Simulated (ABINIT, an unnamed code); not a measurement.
# A GW chain in ABINIT: CuCl (R3m)

Wanted: ground state, empty states, screening and self-energy for CuCl (R3m).

Method: LDA and many-body steps on it, plane waves, in ABINIT 10.8.3.

Most raw output is cut from this account.

In doubt: a PseudoDojo file used here is known to give poor structures and forces, which bears on pressures, cells, forces and phonons.

## Step 1: The starting structure

Symmetry: R3m, No. 160, trigonal system. Conventional cell: a = 3.834 Å, b = 3.834 Å, c = 9.206 Å, α = 90.00°, β = 90.00°, γ = 120.00°. Cu has 4 Cl at 2.32 to 2.38 Å nearest. Nearest to Cl lie 4 Cu at 2.32 to 2.38 Å. Farther neighbours and most contacts between anions are not listed.

The cell and positions are those that the Materials Project relaxed with its own functionals (PBE, PBE+U or r2SCAN), kept fixed. This is not the form that CuCl usually takes at ambient conditions.

## Step 2: Ground state

This step: ABINIT 10.8.3; DFT, LDA, plane waves, norm-conserving pseudopotentials.

The ground-state density comes first.

Contents of run.abi:

```
acell 3*1.0 Angstrom
rprim 
  1.917158992637 1.106872260478 3.068559507900
  -1.917158992637 1.106872260478 3.068559507900
  -0.000000000000 -2.213744520957 3.068559507900
ntypat 2
znucl 29 17
natom 2
typat 1 2
xred 
  0.987294000000 0.987294000000 0.987294000000
  0.245706000000 0.245706000000 0.245706000000
pp_dirpath "pseudos"
pseudos "Cu.upf, Cl.upf"
ecut 38
ngkpt 6 6 6
nshiftk 1
shiftk 0 0 0
kptopt 1
chksymbreak 0
nband 18
occopt 1
tolvrs 1e-10
nstep 60
prtwf 0
optforces 0
optstress 0
indata_prefix "in"
outdata_prefix "out"
tmpdata_prefix "tmp"
```

Started as:

```sh
> OMP_NUM_THREADS=1 mpirun -n 4 abinit run.abi > log
```

The job ended after 22 s (4 MPI ranks of Arm Neoverse V1, shared host; peak memory 0.3 GiB).

This step gave:

* total energy: -5602.4003 eV
* gap: 0.3954 eV
* k of the valence top: 0, 0, 0
* k of the conduction bottom: 0, 0, 0
* least direct gap: 0.3954 eV

The gap is direct, at Γ.

## Step 3: Bands along the symmetry lines

The cheap functional maps the bands first; the places of the edges decide which points the dearer methods must see.

Contents of run.abi:

```
acell 3*1.0 Angstrom
rprim 
  1.917158992637 1.106872260478 3.068559507900
  -1.917158992637 1.106872260478 3.068559507900
  -0.000000000000 -2.213744520957 3.068559507900
ntypat 2
znucl 29 17
natom 2
typat 1 2
xred 
  0.987294000000 0.987294000000 0.987294000000
  0.245706000000 0.245706000000 0.245706000000
pp_dirpath "pseudos"
pseudos "Cu.upf, Cl.upf"
ecut 38
iscf -2
irdden 1
kptopt 0
nkpt 59
kpt 
  0.00000000 0.00000000 0.00000000
  0.06250000 0.06250000 0.06250000
  0.12500000 0.12500000 0.12500000
  0.18750000 0.18750000 0.18750000
  0.25000000 0.25000000 0.25000000
  0.31250000 0.31250000 0.31250000
  0.37500000 0.37500000 0.37500000
  0.43750000 0.43750000 0.43750000
  0.50000000 0.50000000 0.50000000
  0.53082379 0.46917621 0.50000000
  0.56164757 0.43835243 0.50000000
  0.59247136 0.40752864 0.50000000
  0.62329514 0.37670486 0.50000000
  0.65411893 0.34588107 0.50000000
  0.68494272 0.31505728 0.50000000
  0.71576650 0.28423350 0.50000000
  0.74659029 0.25340971 0.50000000
  0.50000000 -0.25340971 0.25340971
  0.50000000 -0.22173350 0.22173350
  0.50000000 -0.19005728 0.19005728
  0.50000000 -0.15838107 0.15838107
  0.50000000 -0.12670486 0.12670486
  0.50000000 -0.09502864 0.09502864
  0.50000000 -0.06335243 0.06335243
  0.50000000 -0.03167621 0.03167621
  0.50000000 0.00000000 0.00000000
  0.43750000 0.00000000 0.00000000
  0.37500000 0.00000000 0.00000000
  0.31250000 0.00000000 0.00000000
  0.25000000 0.00000000 0.00000000
  0.18750000 0.00000000 0.00000000
  0.12500000 0.00000000 0.00000000
  0.06250000 0.00000000 0.00000000
  0.00000000 0.00000000 0.00000000
  0.04708811 -0.04708811 0.00000000
  0.09417621 -0.09417621 0.00000000
  0.14126432 -0.14126432 0.00000000
  0.18835242 -0.18835242 0.00000000
  0.23544053 -0.23544053 0.00000000
  0.28252864 -0.28252864 0.00000000
  0.32961674 -0.32961674 0.00000000
  0.37670485 -0.37670485 0.00000000
  0.62329515 0.00000000 0.37670485
  0.60788326 0.00000000 0.39211674
  0.59247136 0.00000000 0.40752864
  0.57705947 0.00000000 0.42294053
  0.56164758 0.00000000 0.43835242
  0.54623568 0.00000000 0.45376432
  0.53082379 0.00000000 0.46917621
  0.51541189 0.00000000 0.48458811
  0.50000000 0.00000000 0.50000000
  0.43750000 0.00000000 0.43750000
  0.37500000 0.00000000 0.37500000
  0.31250000 0.00000000 0.31250000
  0.25000000 0.00000000 0.25000000
  0.18750000 0.00000000 0.18750000
  0.12500000 0.00000000 0.12500000
  0.06250000 0.00000000 0.06250000
  0.00000000 0.00000000 0.00000000
istwfk *1
nband 20
nbdbuf 2
tolwfr 1e-08
nstep 40
prtwf 0
prtvol 0
indata_prefix "in"
outdata_prefix "out"
tmpdata_prefix "tmp"
```

Wall time 17 s (4 MPI ranks); peak memory 0.3 GiB; 68 s of CPU time.

Numbers from this step:

```yaml
gap: 0.3954 eV
k_of_the_valence_top: 0, 0, 0
k_of_the_conduction_bottom: 0, 0, 0
least_direct_gap: 0.3954 eV
```

The gap is 0.395 eV, as in the run before at this level.

Electronic bands along the path, in eV, zero at the top of the highest filled band:

```
     point  band 10  band 11  band 12  band 13  band 14  band 15  band 16  band 17
         Γ    -1.62    -0.12     0.00     0.00     0.40     6.46     6.46     6.78
   halfway    -1.62    -0.90    -0.25    -0.25     2.04     5.92     6.95     6.95
         T    -1.53    -1.41    -0.54    -0.54     2.60     6.75     6.82     6.82
   halfway    -1.57    -1.39    -0.99    -0.73     3.90     5.39     6.87     8.01
        H2    -1.72    -1.44    -1.23    -0.88     4.90     5.19     7.21     7.68
jump to H0    -1.72    -1.44    -1.23    -0.88     4.90     5.19     7.21     7.68
   halfway    -1.60    -1.44    -1.06    -0.75     4.11     5.53     6.91     8.18
         L    -1.55    -1.49    -0.71    -0.60     2.79     6.67     6.99     7.17
   halfway    -1.62    -0.96    -0.33    -0.32     2.10     5.88     7.12     7.14
         Γ    -1.62    -0.12     0.00     0.00     0.40     6.46     6.46     6.78
   halfway    -1.58    -1.08    -0.84    -0.32     2.94     5.85     6.62     7.44
        S0    -1.55    -1.48    -1.15    -0.98     4.16     4.95     7.93     9.12
jump to S2    -1.55    -1.48    -1.15    -0.98     4.16     4.95     7.93     9.12
   halfway    -1.57    -1.46    -1.17    -1.13     3.59     4.51     8.38    10.14
         F    -1.50    -1.43    -1.22    -1.20     3.25     4.36     8.60    10.88
   halfway    -1.52    -0.77    -0.66    -0.65     2.71     4.84     8.04     8.07
         Γ    -1.62    -0.12     0.00     0.00     0.40     6.46     6.46     6.78
```

## Step 4: Empty states on the mesh, 4×4×4 mesh, 109 bands

The sums over transitions need many empty states on a uniform mesh; this step solves for them.

Contents of run.abi:

```
acell 3*1.0 Angstrom
rprim 
  1.917158992637 1.106872260478 3.068559507900
  -1.917158992637 1.106872260478 3.068559507900
  -0.000000000000 -2.213744520957 3.068559507900
ntypat 2
znucl 29 17
natom 2
typat 1 2
xred 
  0.987294000000 0.987294000000 0.987294000000
  0.245706000000 0.245706000000 0.245706000000
pp_dirpath "pseudos"
pseudos "Cu.upf, Cl.upf"
ecut 38
ngkpt 4 4 4
nshiftk 1
shiftk 0 0 0
kptopt 1
chksymbreak 0
irdden 1
istwfk *1
nband 109
prtvol 0
optdriver 6
gwr_task "HDIAGO"
paral_kgb 0
occopt 1
indata_prefix "in"
outdata_prefix "out"
tmpdata_prefix "tmp"
```

Wall time 75 s (4 MPI ranks); peak memory 2.1 GiB; 5 min of CPU time.

This step gave:

| Item | Value |
| --- | --- |
| gap | 0.3953 eV |
| k of the valence top | 0, 0, 0 |
| k of the conduction bottom | 0, 0, 0 |
| least direct gap | 0.3953 eV |
| k points computed | 13 |
| lowest point of the top converged band, above the valence top | 89.1996 eV |

On this mesh the gap is 0.395 eV.

## Step 5: Screening, 4×4×4 mesh, 101 bands, screening to 176.9 eV

The RPA dielectric matrix is built and inverted for each q.

This step: RPA screening on LDA, plane waves, norm-conserving pseudopotentials.

run.abi, as its differences from that of step 4:

```diff
@@ -20,10 +20,11 @@
 chksymbreak 0
-irdden 1
 istwfk *1
-nband 109
-prtvol 0
-optdriver 6
-gwr_task "HDIAGO"
-paral_kgb 0
 occopt 1
+irdwfk 1
+optdriver 3
+nband 101
+ecuteps 6.5
+inclvkb 2
+awtr 1
+symchi 1
 indata_prefix "in"
```

Elapsed: 53 s, on 4 MPI ranks; peak memory 0.92 GiB.

Numbers from this step:

| Item | Value |
| --- | --- |
| ε∞ with local fields, on this mesh, along the program's q direction | 23.78 |
| the same without local fields | 24.36 |
| plasma frequency | 30.29 eV |
| plane waves in the screening matrix | 181 |

Local fields lower ε∞ by 2 %. On a Γ-centred mesh this coarse the value itself is usually too large, while a short band sum pulls it down.

## Step 6: Self-energy, 4×4×4 mesh, 101 bands, screening to 176.9 eV

The self-energy is evaluated for the states that the input lists, and the levels follow from it, in one-shot runs by the linearised quasiparticle equation.

This step: G0W0 on LDA, plane waves, norm-conserving pseudopotentials.

run.abi, as its differences from that of step 5:

```diff
@@ -23,8 +23,15 @@
 irdwfk 1
-optdriver 3
+optdriver 4
 nband 101
+gwcalctyp 0
+ecutsigx 38
+symsigma 1
+nkptgw 1
+kptgw 
+  0.0000000000 0.0000000000 0.0000000000
+bdgw 
+  12 16
 ecuteps 6.5
-inclvkb 2
-awtr 1
-symchi 1
+irdscr 1
+ppmodel 1
 indata_prefix "in"
```

It took 5.6 s on 4 MPI ranks; peak memory 0.6 GiB; 22 s of CPU time.

Numbers from this step:

```yaml
g0w0_gap_on_the_points_computed: 1.392 eV
starting_gap_on_the_mesh: 0.3953 eV
k_of_the_valence_top: 0, 0, 0
k_of_the_conduction_bottom: 0, 0, 0
z_at_the_valence_top: 0.742
z_at_the_conduction_bottom: 0.809
least_direct_g0w0_gap_on_the_computed_points: 1.392 eV
```

The gap on the mesh goes from 0.40 eV to 1.39 eV, a correction of +1.00 eV.

Limits: finite bands, cutoff and mesh; d shell near the gap, gap tends to lie low; coarse k mesh. v1 is the top filled band, c1 the lowest empty one. Levels before and after the correction, in eV, zero at the valence-band top of each column:

```
           conduction bottom  valence top
Kohn-Sham               0.40         0.00
     G0W0               1.39         0.00
```

```
             level  energy (eV)
Kohn-Sham  Γ v2-v1        0.000
Kohn-Sham     Γ c1        0.395
Kohn-Sham  Γ c2-c3        6.464
     G0W0  Γ v2-v1        0.000
     G0W0     Γ c1        1.392
     G0W0  Γ c2-c3        7.802
```

## Step 7: Where the time went

Times are wall times on 4 MPI ranks of Arm Neoverse V1, shared host, good to a factor of about two.

```
                          step   time  share  memory (GiB)
                  ground state   22 s   13 %           0.3
bands along the symmetry lines   17 s   10 %           0.3
      empty states on the mesh   75 s   43 %           2.1
                     screening   53 s   31 %          0.92
                   self-energy  5.6 s    3 %           0.6
```

## Step 8: Outcome

```yaml
lda_gap: 0.40 eV, direct
g0w0_gap_on_the_mesh: 1.39 eV
gw_settings: 4×4×4 mesh, 101 bands, screening to 176.9 eV, Godby-Needs plasmon pole
known_limits: not at the basis limit; d shell near the gap, gap tends to lie low; coarse k mesh
```

G0W0 moves the gap on the mesh from 0.40 eV to 1.39 eV (+1.00 eV), with Z of 0.74 and 0.81 at the edges. Local fields lower the RPA ε∞ on this mesh from 24.36 to 23.78; a Γ-centred mesh this coarse tends to raise both, most where the direct gap is narrow, while a short band sum lowers them. Only 1 of the mesh's irreducible points was corrected, so a valley elsewhere could overtake. Bands and cutoff are finite, so the gap is not at the basis limit. The miss can reach some tenths of an eV and take either sign; the mesh is an error of its own. In the G0W0 run levels were corrected at 1 k point alone, so a gap called «on the mesh» is the least over those, and an edge elsewhere would be missed. The 4×4×4 mesh is coarse for this cell, which bears on the long-range parts of exchange and screening. A d shell, filled or nearly so, lies near the gap. One-shot GW converges very slowly in bands there, not always from below, and on a semilocal start the gap tends to come out low; starts rich in exact exchange can overshoot instead.

[Paths, hosts, dates, memory and timing lines, banners, echoed tables and standing remarks are left out of the program output.]

[Logs are printed without paths, hosts, clocks, repeated set-up lines and the standing remarks that a program may print on its own settings, such as how far it seeks lower states.]

[Runs of the session that timed out or met a known fault of the program may be left out.]

[Hosts, paths, dates, database ids (printed as entryN), source tags and the programs' standing remarks are cut or masked in the printed files.]

[G0W0 gaps are taken among the corrected bands and points alone; a level outside them can change the order at an edge.]

[Where the unnamed code stands beside ABINIT at settings called matched, ABINIT's density can come from a denser mesh and the files from another edition; pairs whose starting gaps differed by over 0.03 eV were left out, so agreement reads better than it is.]
